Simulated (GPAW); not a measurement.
# Calculated records

```cif
data_mose2
_symmetry_space_group_name_H-M 'P6_3/mmc'
_symmetry_Int_Tables_number 194
_cell_length_a 3.2880
_cell_length_b 3.2880
_cell_length_c 12.9000
_cell_angle_alpha 90.000
_cell_angle_beta 90.000
_cell_angle_gamma 120.000
_cell_volume 120.78
loop_
_atom_site_label
_atom_site_type_symbol
_atom_site_symmetry_multiplicity
_atom_site_Wyckoff_symbol
_atom_site_fract_x
_atom_site_fract_y
_atom_site_fract_z
_atom_site_occupancy
Mo1 Mo 2 c 0.33333 0.66667 0.25000 1
Se1 Se 4 f 0.33333 0.66667 0.62500 1
_calc_subject 'Quasiparticle gap of MoSe2 (P6_3/mmc) in GPAW'
_calc_method 'DFT, PBE, plane waves, PAW (and 1 further level or step)'
_calc_program 'GPAW 26.7.0'
_calc_settings_of_one_run 'cutoff 450 eV, GPAW PAW setups 1.2.1 data release, 6×6×1 k-mesh, nbands 785'
_calc_cost '4 runs, 5.7 min in all on 4 MPI ranks of Arm Neoverse V1, shared host (the runs of this entry)'
_calc_notes 'The database entry behind the starting cell has ideal inner coordinates that were not refined. The cell and positions come from the Crystallography Open Database and are kept as given unless a step says otherwise. Limits: no spin-orbit coupling. Bands and cutoff are finite, so the gap is not at the basis limit. The miss can reach some tenths of an eV and take either sign; the mesh is an error of its own. The 6×6×1 mesh is coarse for this cell, which bears on the long-range parts of exchange and screening.'
_calc_pbe_gap '0.87 eV, indirect'
_calc_g0w0_gap_on_the_mesh '1.46 eV'
_calc_gw_settings '6×6×1 mesh, 360 bands, screening to 120 eV, Godby-Needs plasmon pole'
_calc_known_limits 'not at the basis limit; no spin-orbit coupling; coarse k mesh'
```

[Paths, hosts, dates, memory and timing lines, banners, echoed tables and standing remarks are left out of the program output.]

[Logs are printed without paths, hosts, clocks, repeated set-up lines and the standing remarks that a program may print on its own settings, such as how far it seeks lower states.]

[Runs of the session that timed out or met a known fault of the program may be left out.]

[Hosts, paths, dates, database ids (printed as entryN), source tags and the programs' standing remarks are cut or masked in the printed files.]
